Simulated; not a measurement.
# How many bands does the GW gap of LaTaN2O (C2/m) need?, part 2 of 2

How do accuracy and time trade against each other in G0W0 on LaTaN2O (C2/m)?

G0W0 on LDA, plane waves, PAW. Known limits of the many-body steps: not at the basis limit; f levels unsure; no spin-orbit coupling; coarse k mesh.

So far. Step 4 (731 empty bands, screening to 180 eV): Against the run with 4×4×4 mesh, 340 empty bands, screening to 108 eV, the gap moves by +0.13 eV.

### Step 5. Changing the k mesh: 2×2×4 mesh, 340 empty bands, screening to 108 eV

A second mesh at equal bands and cutoff isolates the sampling error. Bands and cutoff differ from the step before, so it is read against an earlier run that matches them.

Contents of input.yaml:

```yaml
crystal:
  lattice:
    - [3.983451, -4.035399, 0.0]
    - [3.983451, 4.035399, 0.0]
    - [-3.95767, 0.0, 4.150066]
  atoms:
    - { symbol: La, position: [0.249566, 0.249566, 0.506906] }
    - { symbol: La, position: [0.750434, 0.750434, 0.493094] }
    - { symbol: Ta, position: [0.0, 0.5, 0.0] }
    - { symbol: Ta, position: [0.5, 0.0, 0.0] }
    - { symbol: "N", position: [0.2312, 0.7688, 0.5] }
    - { symbol: "N", position: [0.325549, 0.325549, 0.031479] }
    - { symbol: "N", position: [0.7688, 0.2312, 0.5] }
    - { symbol: "N", position: [0.674451, 0.674451, 0.968521] }
    - { symbol: O, position: [0.810894, 0.189106, 0.0] }
    - { symbol: O, position: [0.189106, 0.810894, 0.0] }
kpoints:
  mp_grid: { grid: [2, 2, 4] }
hamiltonian:
  xc: lda
scf:
  occupations: { method: fixed }
gw:
  n_empty_bands: 340
  ecut_chi: 108
  qp_bands: [v3, c3]
  qp_kpoints: band_edges
  screening: { model: contour_deformation }
```

Launch:

```
$ dft run input.yaml --threads 3 --pin off --max-ram 92160MiB --backend cuda --events-out ev --progress --plain --runs-dir out --devices 1 --max-vram 13GiB
```

Numbers of over 12 decimals in the logs are rounded to 6 here.

The program printed:

```text
GPUs: using 1 of 1 available (devices: 1).
[...]
GPU FFT provider: cuFFT
GPU libraries: cuBLAS 13.8.2, cuFFT 12.4.0, cuSOLVER 12.3.4
Crystal: 10 atoms, lattice volume = 133.423 Å³
Basis set: ecut = 420 eV, 2631 PW (Γ)
Bands: 50, of which v1, the nominal top of the filled ones, is band 40 counted from 1 (39 counted from 0)
Symmetry: 4 space group operations
[...]
k-points: 9 of 16
[...]
1    39     12.5198   -22.3116     3.2295   -19.2546  0.7195    12.6911    12.6923  root
[...]
8    40     13.2648   -20.0020     2.5033   -17.7504  0.7155    13.5143    13.5165  root
     8    41     13.9926   -13.3120    -4.6695   -18.8869  0.7555    14.9398    14.8979  root
     8    42     15.7336   -13.7545    -5.4286   -20.2854  0.7202    16.8716    16.8358  root
     8    43     15.8191   -14.5013    -5.3211   -20.8276  0.7262    16.8846    16.8244  root
[key lines of the parts left out:]
SCF converged after 7 iterations
Free energy (F): -34138.709784 eV
Fermi energy:    13.311046 eV
```

The job ended after 25 s (1 × NVIDIA H100 80GB HBM3 (shared by 6 runs) with 3 threads of AMD EPYC 7R13 (Zen 3), shared host; peak memory 1.4 GiB; 32 s of CPU time).

Numbers from this step:

| Quantity | Value |
| --- | --- |
| bands summed | 380 |
| RPA ε∞ on this mesh (eigenvalues) | 10.79, 22.37, 38.37 |
| plane waves in the screening matrix | 331 |
| G0W0 gap on the mesh | 1.163 eV |
| k of the valence top | 0, 0, 0 |
| k of the conduction bottom | 0, 0, 0 |
| starting gap on the mesh | 0.5385 eV |
| least direct G0W0 gap on the computed points | 1.163 eV |

Against the run with 4×4×4 mesh, 340 empty bands, screening to 108 eV, the gap moves by −0.10 eV, while the start moved by −0.04 eV.

### Step 6. Changing the frequency model: 4×4×4 mesh, 731 empty bands, screening to 180 eV, plasmon pole

A plasmon pole stands in for the full frequency dependence of the screening; this run shows what that costs in accuracy. Bands and cutoff differ from the step before, so it is read against an earlier run that matches them.

input.yaml, as its differences from that of step 5:

```diff
@@ -17,3 +17,3 @@
 kpoints:
-  mp_grid: { grid: [2, 2, 4] }
+  mp_grid: { grid: [4, 4, 4] }
 hamiltonian:
@@ -23,6 +23,6 @@
 gw:
-  n_empty_bands: 340
-  ecut_chi: 108
+  n_empty_bands: 731
+  ecut_chi: 180.0
   qp_bands: [v3, c3]
   qp_kpoints: band_edges
-  screening: { model: contour_deformation }
+  screening: { model: godby_needs }
```

The program printed:

```text
GPUs: using 1 of 1 available (devices: 1).
[...]
GPU FFT provider: cuFFT
GPU libraries: cuBLAS 13.8.2, cuFFT 12.4.0, cuSOLVER 12.3.4
Crystal: 10 atoms, lattice volume = 133.423 Å³
Basis set: ecut = 420 eV, 2631 PW (Γ)
Bands: 50, of which v1, the nominal top of the filled ones, is band 40 counted from 1 (39 counted from 0)
Symmetry: 4 space group operations
[...]
k-points: 24 of 64
[...]
1    39     12.4987   -22.1839     2.9093   -19.2540  0.7744    12.4781    12.4781  root
[...]
23    40     13.2406   -19.9923     2.2850   -17.7550  0.7693    13.2883    13.2883  root
    23    41     14.0035   -13.4265    -4.6197   -18.9062  0.8107    14.8665    14.8635  root
    23    42     15.7359   -13.8012    -5.4247   -20.3651  0.7951    16.8826    16.8751  root
    23    43     15.8306   -14.5410    -5.2913   -20.8730  0.7954    16.8784    16.8714  root
[key lines of the parts left out:]
SCF converged after 8 iterations
Free energy (F): -34138.980215 eV
Fermi energy:    13.285472 eV
```

It took 4.1 min on 1 × NVIDIA H100 80GB HBM3 (shared by 6 runs) with 3 threads; peak memory 6.5 GiB; 9.1 min of CPU time.

Numbers from this step:

```yaml
bands_summed: 771
plasmon_pole_fit_frequency: 28.75 eV
rpa_eps_infinity_on_this_mesh_eigenvalues: 8.709, 16.66, 21.39
plane_waves_in_the_screening_matrix: 733
g0w0_gap_on_the_mesh: 1.333 eV
k_of_the_valence_top: 0, 0, 0
k_of_the_conduction_bottom: 0, 0, 0
starting_gap_on_the_mesh: 0.5775 eV
least_direct_g0w0_gap_on_the_computed_points: 1.333 eV
```

Against the run with 4×4×4 mesh, 731 empty bands, screening to 180 eV, the gap moves by −0.06 eV.

### Step 7. Changing the files and raising the bands: 4×4×4 mesh, 1084 empty bands, screening to 234 eV, hard PAW files

Other atomic data (hard PAW) test the pseudisation: the cutoff goes from 420 to 930 eV and the valence electrons from 80 to 108, which opens shells that were frozen. Bands and screening cutoff change too, so the step is no clean test of the files.

input.yaml, as its differences from that of step 6:

```diff
@@ -20,2 +20,3 @@
   xc: lda
+  pseudopotentials: { kind: paw, source: dft }
 scf:
@@ -23,6 +24,6 @@
 gw:
-  n_empty_bands: 731
-  ecut_chi: 180.0
+  n_empty_bands: 1084
+  ecut_chi: 234.0
   qp_bands: [v3, c3]
   qp_kpoints: band_edges
-  screening: { model: godby_needs }
+  screening: { model: contour_deformation }
```

The program printed:

```text
GPUs: using 1 of 1 available (devices: 1).
[...]
GPU FFT provider: cuFFT
GPU libraries: cuBLAS 13.8.2, cuFFT 12.4.0, cuSOLVER 12.3.4
Crystal: 10 atoms, lattice volume = 133.423 Å³
Basis set: ecut = 930 eV, 8591 PW (Γ)
Bands: 65, of which v1, the nominal top of the filled ones, is band 54 counted from 1 (53 counted from 0)
Symmetry: 4 space group operations
[...]
k-points: 24 of 64
[...]
18    56     16.6965   -14.0043    -5.1565   -19.8942  0.7329    17.4886    17.4299  root ?
[...]
23    54     14.3975   -19.9960     2.0830   -17.7529  0.7173    14.2365    14.2373  root
    23    55     15.1635   -13.4243    -4.7707   -18.8898  0.7622    15.8958    15.8584  root
    23    56     16.8996   -13.7417    -5.6734   -20.2683  0.7274    17.7795    17.7528  root
    23    57     16.9935   -14.4895    -5.5778   -20.7891  0.7281    17.7687    17.7152  root
[key lines of the parts left out:]
SCF converged after 12 iterations
Free energy (F): -47882.764041 eV
Fermi energy:    14.448179 eV
```

Wall time 12 min (1 × NVIDIA H100 80GB HBM3 (shared by 6 runs) with 3 threads); peak memory 9.9 GiB.

This step gave:

```
bands summed                                 : 1138
RPA ε∞ on this mesh (eigenvalues)            : 8.721, 16.73, 21.55
plane waves in the screening matrix          : 1081
G0W0 gap on the mesh                         : 1.434 eV
k of the valence top                         : -0.5, -0.5, -0.5
k of the conduction bottom                   : 0, 0, 0
starting gap on the mesh                     : 0.5756 eV
least direct G0W0 gap on the computed points : 1.456 eV
```

Against the run with 4×4×4 mesh, 731 empty bands, screening to 180 eV, the gap moves by +0.04 eV.

### Step 8. Convergence and cost

Times are wall times on 1 × NVIDIA H100 80GB HBM3 (shared by 6 runs) with 3 threads of AMD EPYC 7R13 (Zen 3), shared host, good to a factor of about two.

| mesh | files | frequency | bands summed | cutoff (eV) | start (eV) | G0W0 (eV) | time | host memory (GiB) |
| --- | --- | --- | --- | --- | --- | --- | --- | --- |
| 4×4×4 | default PAW | contour deformation | 160 | 54 | 0.578 | 1.215 | 38 s | 1.4 |
| 4×4×4 | default PAW | contour deformation | 380 | 108 | 0.578 | 1.263 | 63 s | 2.1 |
| 4×4×4 | default PAW | contour deformation | 771 | 180 | 0.578 | 1.397 | 2.3 min | 4.2 |
| 2×2×4 | default PAW | contour deformation | 380 | 108 | 0.538 | 1.163 | 25 s | 1.4 |
| 4×4×4 | default PAW | plasmon pole | 771 | 180 | 0.578 | 1.333 | 4.1 min | 6.5 |
| 4×4×4 | hard PAW | contour deformation | 1138 | 234 | 0.576 | 1.434 | 12 min | 9.9 |

How the two edges are built up, in eV (the quasiparticle level is the starting level plus Σx plus Σc less Vxc):

| run | edge | start | Σx | Σc | Vxc | Z | QP |
| --- | --- | --- | --- | --- | --- | --- | --- |
| 160 bands | valence top | 13.29 | -21.89 | 3.33 | -19.27 | 0.74 | 13.99 |
| 160 bands | conduction bottom | 14.05 | -13.10 | -3.58 | -17.83 | 0.77 | 15.21 |
| 380 bands | valence top | 13.29 | -21.89 | 2.84 | -19.27 | 0.73 | 13.49 |
| 380 bands | conduction bottom | 14.05 | -13.10 | -4.03 | -17.83 | 0.77 | 14.76 |
| 771 bands | valence top | 13.24 | -19.99 | 2.20 | -17.75 | 0.72 | 13.20 |
| 771 bands | conduction bottom | 14.05 | -13.10 | -4.18 | -17.83 | 0.76 | 14.60 |

 Where G0W0 reorders the edges (160 bands, 380 bands and 771 bands), the two states listed lie further apart at the start than the starting gap.

### Step 9. Summary of results

* 160 bands, 54 eV: 1.215 eV
* 380 bands, 108 eV: 1.263 eV
* 771 bands, 180 eV: 1.397 eV
* mesh and start: 4×4×4, LDA

What this shows: From 160 to 771 bands the gap moves by +0.18 eV while the time grows 3.7-fold. The states at the edges change along the series or lie close to crossing, so no limit is drawn from it. On the 2×2×4 mesh in place of 4×4×4 the gap differs by −0.10 eV, of which −0.04 eV is already in the start. The plasmon-pole model gives −0.06 eV against contour deformation, 8 % of the correction, and saved no time in this program. With hard PAW files and 1138 bands the gap is 1.43 eV. The 4×4×4 mesh is coarse for this cell (its supercell is 23 Å along the shortest edge). The RPA ε∞ on it, from the LDA start, is 8.71, 16.66 and 21.39; such meshes misread the long-range screening, most where the gap is narrow. Empty 4f levels lie among the conduction bands. Their place in the start is unsure; it enters the screening, and the edge itself where they lie low. The many-body steps are scalar-relativistic: spin-orbit coupling is not in them.

[Paths, hosts, dates, memory and timing lines, banners, echoed tables and standing remarks are left out of the program output.]

[Logs are printed without paths, hosts, clocks, repeated set-up lines and the standing remarks that a program may print on its own settings, such as how far it seeks lower states.]

[Runs of the session that timed out or met a known fault of the program may be left out.]

[Cells called generated may have been cut or substituted from an entry of the Crystallography Open Database or the Materials Project.]

[Hosts, paths, dates, database ids (printed as entryN), source tags and the programs' standing remarks are cut or masked in the printed files.]
